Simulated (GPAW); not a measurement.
# Dielectric function and optical constants of TePb

Wanted: where TePb starts to absorb, how strongly, and its refractive index.

Program: GPAW 26.7.0. Level of theory: DFT, LDA, plane-wave PAW (GPAW data sets), scalar-relativistic, RPA, optical limit. Results are calculated unless marked as measured.

## 1. The structure

The structure is cubic, space group Fm-3m (No. 225). Conventional cell: a = 6.462 Å, b = 6.462 Å, c = 6.462 Å, α = 90.00°, β = 90.00°, γ = 90.00°. Pb has 6 Te at 3.23 Å nearest. Nearest to Te lie 6 Pb at 3.23 Å. Farther neighbours and most contacts between anions are not listed.

As a file:

```cif
data_structure
_symmetry_space_group_name_H-M 'P 1'
_symmetry_Int_Tables_number 1
_cell_length_a 4.5693
_cell_length_b 4.5693
_cell_length_c 4.5693
_cell_angle_alpha 60.000
_cell_angle_beta 60.000
_cell_angle_gamma 60.000
_cell_volume 67.46
loop_
_atom_site_label
_atom_site_type_symbol
_atom_site_fract_x
_atom_site_fract_y
_atom_site_fract_z
_atom_site_occupancy
Pb1 Pb 0.00000 0.00000 0.00000 1
Te2 Te 0.50000 0.50000 0.50000 1
```

## 2. Ground state

First the ground state: is it a metal or has it a gap?

This step: DFT, LDA, plane-wave PAW (GPAW data sets), scalar-relativistic, ground state (GPAW 26.7.0).

gs.py

```python
from ase import Atoms
from ase.dft.bandgap import bandgap
from gpaw import GPAW, PW, FermiDirac

atoms = Atoms(['Pb', 'Te'],
              cell=[[0.000000000000, 3.231000000000, 3.231000000000],
                    [3.231000000000, 0.000000000000, 3.231000000000],
                    [3.231000000000, 3.231000000000, 0.000000000000]],
              scaled_positions=[[0.000000000000, 0.000000000000, 0.000000000000],
                                [0.500000000000, 0.500000000000, 0.500000000000]],
              pbc=[True, True, True])
atoms.calc = GPAW(mode=PW(500), xc='LDA', kpts={'size': (6, 6, 6), 'gamma': True},
                  occupations=FermiDirac(0.05), maxiter=150, txt='gs.txt')
print('energy (eV)', atoms.get_potential_energy())
print('Fermi level (eV)', atoms.calc.get_fermi_level())
print('valence electrons', atoms.calc.get_number_of_electrons())
print('gap (eV)', bandgap(atoms.calc, output=None)[0])
print('direct gap (eV)', bandgap(atoms.calc, direct=True, output=None)[0])
atoms.calc.write('gs.gpw')
```

The run is started by

```bash
$ OMP_NUM_THREADS=1 python gs.py
```

Numbers of over 12 decimals in the logs are rounded to 6 here.

Log:

```text
__  _  _
 | _ |_)|_||  |
 |__||  | ||/\| - 26.7.0

Versions:
  Python: 3.12.14
  ASE:    3.29.0
  Numpy:  2.5.5
  Scipy:  1.18.1
  Libxc:  7.0.0

Input parameters:
  mode=PW(ecut=500.0),
  kpts=MonkhorstPack(size=(6, 6, 6), gamma=True),
  maxiter=150,
  occupations=Occupations(name='fermi-dirac', width=0.05, fixmagmom=False),
  xc=XC(name='LDA')

Diagonalizing LCAO Hamiltonian
Converting LCAO to pw mode

                 Te

       Pb

Atoms  # Å, Bohr magnetons
|   | symbol |        x |        y |        z |    initial magnetic moments |
| 0 |     Pb | 0.000000 | 0.000000 | 0.000000 | ( 0.0000,  0.0000,  0.0000) |
| 1 |     Te | 3.231000 | 3.231000 | 3.231000 | ( 0.0000,  0.0000,  0.0000) |

Unit cell  # Å
| periodic |        x |        y |        z |  lengths |    angles |
|      yes | 0.000000 | 3.231000 | 3.231000 | 4.569324 | 60.000000 |
|      yes | 3.231000 | 0.000000 | 3.231000 | 4.569324 | 60.000000 |
|      yes | 3.231000 | 3.231000 | 0.000000 | 4.569324 | 60.000000 |

Number of symmetries: 48
Symmetry operations  # r_c * U_cc + t_c -> r_c
|    | kind |            matrix            |
|  0 |  σ   |  1, 0, 0,  1, 0,-1,  1,-1, 0 |
|  1 |  C2  |  1, 0, 0,  1,-1, 0,  1, 0,-1 |
|  2 |  E   |  1, 0, 0,  0, 1, 0,  0, 0, 1 |
|  3 |  σ   |  1, 0, 0,  0, 0, 1,  0, 1, 0 |
|  4 |  C4  |  1, 0,-1,  1, 0, 0,  1,-1, 0 |
|  5 |  S6  |  1, 0,-1,  1,-1, 0,  1, 0, 0 |
|  6 |  σ   |  1, 0,-1,  0, 1,-1,  0, 0,-1 |
|  7 |  C3  |  1, 0,-1,  0, 0,-1,  0, 1,-1 |
|  8 |  S6  |  1,-1, 0,  1, 0, 0,  1, 0,-1 |
|  9 |  C4  |  1,-1, 0,  1, 0,-1,  1, 0, 0 |
| 10 |  C3  |  1,-1, 0,  0,-1, 1,  0,-1, 0 |
| 11 |  σ   |  1,-1, 0,  0,-1, 0,  0,-1, 1 |
| 12 |  σ   |  0, 1, 0,  1, 0, 0,  0, 0, 1 |
| 13 |  C4  |  0, 1, 0,  0, 1,-1, -1, 1, 0 |
| 14 |  C3  |  0, 1, 0,  0, 0, 1,  1, 0, 0 |
| 15 |  S6  |  0, 1, 0, -1, 1, 0,  0, 1,-1 |
| 16 |  C2  |  0, 1,-1,  1, 0,-1,  0, 0,-1 |
| 17 |  σ   |  0, 1,-1,  0, 1, 0, -1, 1, 0 |
| 18 |  S4  |  0, 1,-1,  0, 0,-1,  1, 0,-1 |
| 19 |  C4  |  0, 1,-1, -1, 1, 0,  0, 1, 0 |
| 20 |  C3  |  0, 0, 1,  1, 0, 0,  0, 1, 0 |
| 21 |  σ   |  0, 0, 1,  0, 1, 0,  1, 0, 0 |
| 22 |  S6  |  0, 0, 1,  0,-1, 1, -1, 0, 1 |
| 23 |  C4  |  0, 0, 1, -1, 0, 1,  0,-1, 1 |
| 24 |  S4  |  0, 0,-1,  1, 0,-1,  0, 1,-1 |
| 25 |  C3  |  0, 0,-1,  0, 1,-1,  1, 0,-1 |
| 26 |  C2  |  0, 0,-1,  0,-1, 0, -1, 0, 0 |
| 27 |  S6  |  0, 0,-1, -1, 0, 0,  0,-1, 0 |
| 28 |  S4  |  0,-1, 1,  1,-1, 0,  0,-1, 0 |
| 29 |  C4  |  0,-1, 1,  0, 0, 1, -1, 0, 1 |
| 30 |  C2  |  0,-1, 1,  0,-1, 0,  1,-1, 0 |
| 31 |  σ   |  0,-1, 1, -1, 0, 1,  0, 0, 1 |
| 32 |  C3  |  0,-1, 0,  1,-1, 0,  0,-1, 1 |
| 33 |  S6  |  0,-1, 0,  0, 0,-1, -1, 0, 0 |
| 34 |  S4  |  0,-1, 0,  0,-1, 1,  1,-1, 0 |
| 35 |  C2  |  0,-1, 0, -1, 0, 0,  0, 0,-1 |
| 36 |  C2  | -1, 1, 0,  0, 1, 0,  0, 1,-1 |
| 37 |  S6  | -1, 1, 0,  0, 1,-1,  0, 1, 0 |
| 38 |  S4  | -1, 1, 0, -1, 0, 1, -1, 0, 0 |
| 39 |  C3  | -1, 1, 0, -1, 0, 0, -1, 0, 1 |
| 40 |  S6  | -1, 0, 1,  0, 0, 1,  0,-1, 1 |
| 41 |  C2  | -1, 0, 1,  0,-1, 1,  0, 0, 1 |
| 42 |  C3  | -1, 0, 1, -1, 1, 0, -1, 0, 0 |
| 43 |  S4  | -1, 0, 1, -1, 0, 0, -1, 1, 0 |
| 44 |  C2  | -1, 0, 0,  0, 0,-1,  0,-1, 0 |
| 45 |  i   | -1, 0, 0,  0,-1, 0,  0, 0,-1 |
| 46 |  σ   | -1, 0, 0, -1, 1, 0, -1, 0, 1 |
| 47 |  C2  | -1, 0, 0, -1, 0, 1, -1, 1, 0 |

BZ-sampling:
  Number of BZ points: 216
  Number of IBZ points: 16

  Monkhorst-Pack size: [6, 6, 6]
  Monkhorst-Pack shift: [0.083333, 0.083333, 0.083333]

K-points  # in reciprocal-cell coordinates
|     |                                coordinates |     weight |
|   0 | (  0.00000000,   0.00000000,   0.00000000) | 0.00462963 |
|   1 | (  0.16666667,   0.16666667,   0.00000000) | 0.02777778 |
|   2 | (  0.16666667,   0.16666667,   0.16666667) | 0.03703704 |
|   3 | (  0.33333333,   0.16666667,   0.16666667) | 0.05555556 |
|   4 | (  0.33333333,   0.33333333,  -0.33333333) | 0.05555556 |
|   5 | (  0.33333333,   0.33333333,   0.00000000) | 0.02777778 |
|   6 | (  0.33333333,   0.33333333,   0.16666667) | 0.11111111 |
|   7 | (  0.33333333,   0.33333333,   0.33333333) | 0.03703704 |
|   8 | (  0.50000000,   0.33333333,  -0.33333333) | 0.11111111 |
|   9 | (  0.50000000,   0.33333333,  -0.16666667) | 0.05555556 |
| ... |                                            |            |
|  15 | (  0.50000000,   0.50000000,   0.50000000) | 0.01851852 |

Plane wave coefficients: 1736
Cutoff: 500.0 eV

Spin-components: 1 (collinear spins)
Bands:           13
Projectors:      11
Spin-degeneracy: 2
Datatype:        complex128

Parallelization:
  kpt:    1
  domain: 1
  band:   1

Density:
  Valence electrons: 20.0
  Components: 1
  Grid points: [24 24 24]
  Charge: 0.0  # |e|

Potential:
  Grid points: [24 24 24]

species:
  Pb:
    name:    Lead
    id:
    Z:       82.0
    valence: 14
    core:    68
    charge:  0.0  # [|e|]
    compensation charges:
      type: gauss
      rc: 0.38  # [Å]
      lmax: 2
    cutoffs:
      filter: 2.36  # [Å]
      core: 2.43  # [Å]
    projectors
    | kind |    occ | energy [eV] | rcut [Å] |
    |   6s |  2.000 |     -12.249 |    1.259 |
    |   6p |  2.000 |      -3.713 |    1.275 |
    |   5d | 10.000 |     -21.326 |    1.217 |
    |    s |        |      14.962 |    1.259 |
    |    p |        |      23.498 |    1.275 |
    |    d |        |       5.885 |    1.217 |

    Using partial waves for Pb as LCAO basis

  Te:
    name:    Tellurium
    id:
    Z:       52.0
    valence: 6
    core:    46
    charge:  0.0  # [|e|]
    compensation charges:
      type: gauss
      rc: 0.36  # [Å]
      lmax: 2
    cutoffs:
      filter: 2.09  # [Å]
      core: 3.17  # [Å]
    projectors
    | kind |    occ | energy [eV] | rcut [Å] |
    |   5s |  2.000 |     -15.337 |    1.180 |
    |   5p |  4.000 |      -6.113 |    1.196 |
    |    s |        |      11.875 |    1.180 |
    |    p |        |      21.098 |    1.196 |
    |    d |        |       0.000 |    1.238 |

    Using partial waves for Te as LCAO basis

Reference energy: -751608.429774  # eV

eigensolver:
  PPCG
  Converge bands: occupied
  niter=2

density mixing:
  MSR1-Mixer
  Pratt-step length: 0.05
  Maximum mixing coefficient: 0.75
  Old densities: 10
  SVD Regularization: 0.005
  Good broyden scale: 1.0
  Trust region scale: 1.0
  Backstep threshold: 4.0
  History deletion threshold: 6.0
  Fourier metric: weight=20.0, sigma=0.015

occupation numbers:
  Fermi-Dirac:
    width: 0.0500  # eV

poisson solver:
  ecut: 4000.0  # eV

xc functional:
  name: None

convergence criteria:
- Maximum [total energy] change in last 3 cyles: 0.0005 eV / valence electron
- Maximum integral of absolute [dens]ity change: 0.0001 electrons / valence electron
- Maximum integral of absolute [eigenst]ate change: 4e-08 eV^2 / valence electron
maximum number of iterations: 150

SCF iterations
|iter     |      energy | eigst |  dens |
|iter:   1||   -9.197128 | +0.01 |       |
|iter:   2||   -9.178726 | -1.79 | -1.37 |
|iter:   3||   -9.087873 | -1.98 | -1.42 |
|iter:   4||   -9.086290 | -3.70 | -1.95 |
|iter:   5||   -9.086156c| -4.66 | -2.41 |
|iter:   6||   -9.086159c| -5.61 | -3.27 |
|iter:   7||   -9.086160c| -6.83 | -3.85 |
|iter:   8||   -9.086160c| -7.86c| -4.47c|

Converged in 8 steps
SCF loop duration: 4.442 s (0.555 s/step)
Energy contributions relative to reference atoms: (reference = -751608.429774)

Energy contributions:
  Kinetic:          14.716375
  Coulomb:         -15.507440
  Zero:              0.109109
  External:          0.000000
  Xc:               -8.404174
  Entropy:          -0.000059
  Spinorbit:         0.000000
  ----------------------------
  Free energy:      -9.086189
  Extrapolated:     -9.086160

dipole moment: (-27.420575, -27.420575, -27.420575)  # |e|*Ang

Fermi level: 5.644
Eigenvalues  # (at kpt = [0.000, 0.000, 0.000])
| band index |      eig [eV] | occ [0-2] |
|          0 |       -11.289 |     2.000 |
|        ... |               |           |
|          2 |       -11.271 |     2.000 |
|          3 |       -11.271 |     2.000 |
|          4 |       -11.271 |     2.000 |
|          5 |        -6.724 |     2.000 |
|          6 |        -0.349 |     2.000 |
|          7 |         3.981 |     2.000 |
|          8 |         3.981 |     2.000 |
|          9 |         3.981 |     2.000 |
|         10 |         9.299 |     0.000 |
|         11 |         9.299 |     0.000 |
|         12 |         9.299 |     0.000 |

Gap: 0.615 eV
Transition (v -> c):
  (s=0, k=15, n=9, [0.50, 0.50, 0.50]) -> (s=0, k=15, n=10, [0.50, 0.50, 0.50])
No difference between direct/indirect transitions

--- standard output ---
energy (eV) -9.086160
Fermi level (eV) 5.643937
valence electrons 20.0
gap (eV) 0.615330
direct gap (eV) 0.615330
```

Run time: 5.8 s. Hardware: 1 thread of Arm Neoverse V2, shared host; peak memory 0.14 GiB.

This step gave:

| Item | Value |
| --- | --- |
| energy | -9.086 eV |
| Fermi energy | 5.644 eV |
| gap on the k-mesh | 0.6153 eV |
| direct gap on the mesh | 0.6153 eV |
| electrons | 20 |

There is a gap, 0.62 eV on this mesh (points off the mesh can give less), so no carriers' term is needed.

## 3. Bands for the response

At the fixed density, many empty bands are solved on the mesh of the response, since the spectrum sums over them.

This step: DFT, LDA, plane-wave PAW (GPAW data sets), scalar-relativistic, bands at fixed density (GPAW 26.7.0).

nscf.py

```python
from ase.dft.bandgap import bandgap
from gpaw import GPAW, FermiDirac

calc = GPAW('gs.gpw').fixed_density(kpts={'size': (9, 9, 9), 'gamma': True}, nbands=48, convergence={'bands': 42},
                                    occupations=FermiDirac(0.001), txt='nscf.txt')
print('gap (eV)', bandgap(calc, output=None)[0])
print('direct gap (eV)', bandgap(calc, direct=True, output=None)[0])
print('top band over the Fermi level (eV)', min(calc.get_eigenvalues(kpt=k)[41] for k in range(len(calc.get_ibz_k_points()))) - calc.get_fermi_level())
calc.write('full.gpw', mode='all')
```

The run is started by

```bash
$ OMP_NUM_THREADS=1 python nscf.py
```

Log:

```text
Diagonalizing LCAO Hamiltonian
Converting LCAO to pw mode
convergence criteria:
- Maximum integral of absolute [eigenst]ate change: 4e-08 eV^2 / valence electron
maximum number of iterations: 150

SCF iterations
|iter     |      energy | eigst |  dens |
|iter:   1||             | +3.73 |       |
|iter:   2||             | +2.37 |       |
|iter:   3||             | +1.50 |       |
|iter:   4||             | +0.58 |       |
|iter:   5||             | -0.16 |       |
|iter:   6||             | -0.92 |       |
|iter:   7||             | -1.63 |       |
|iter:   8||             | -2.39 |       |
|iter:   9||             | -3.12 |       |
|iter:  10||             | -3.89 |       |
|iter:  11||             | -4.62 |       |
|iter:  12||             | -5.37 |       |
|iter:  13||             | -6.05 |       |
|iter:  14||             | -6.62 |       |
|iter:  15||             | -7.10 |       |
|iter:  16||             | -7.51c|       |
SCF steps: 16
  __  _  _
 | _ |_)|_||  |
 |__||  | ||/\| - 26.7.0

Versions:
  Python: 3.12.14
  ASE:    3.29.0
  Numpy:  2.5.5
  Scipy:  1.18.1
  Libxc:  7.0.0

Input parameters:
  mode=PW(ecut=500.0),
  convergence={'bands': 42},
  gpts=array([24, 24, 24]),
  kpts=MonkhorstPack(size=(9, 9, 9), gamma=True),
  maxiter=150,
  nbands=48,
  occupations=Occupations(name='fermi-dirac', width=0.001, fixmagmom=False),
  parallel={},
  xc=XC(name='LDA')

--- standard output ---
gap (eV) 0.811050
direct gap (eV) 0.811050
top band over the Fermi level (eV) 27.728437
```

Run time: 65 s. Hardware: 1 thread; peak memory 0.2 GiB.

Read-outs, printed or worked out from the files:

- gap on the k-mesh: 0.8111 eV
- direct gap on the mesh: 0.8111 eV

(Part 1 of 2 ends here.)

[Machine, clock and banner lines and Python warnings are left out of the logs.]

[Logs are printed without paths, hosts, clocks, repeated set-up lines and the standing remarks that a program may print on its own settings, such as how far it seeks lower states.]

[Hosts, paths, dates, database ids (printed as entryN), source tags and the programs' standing remarks are cut or masked in the printed files.]
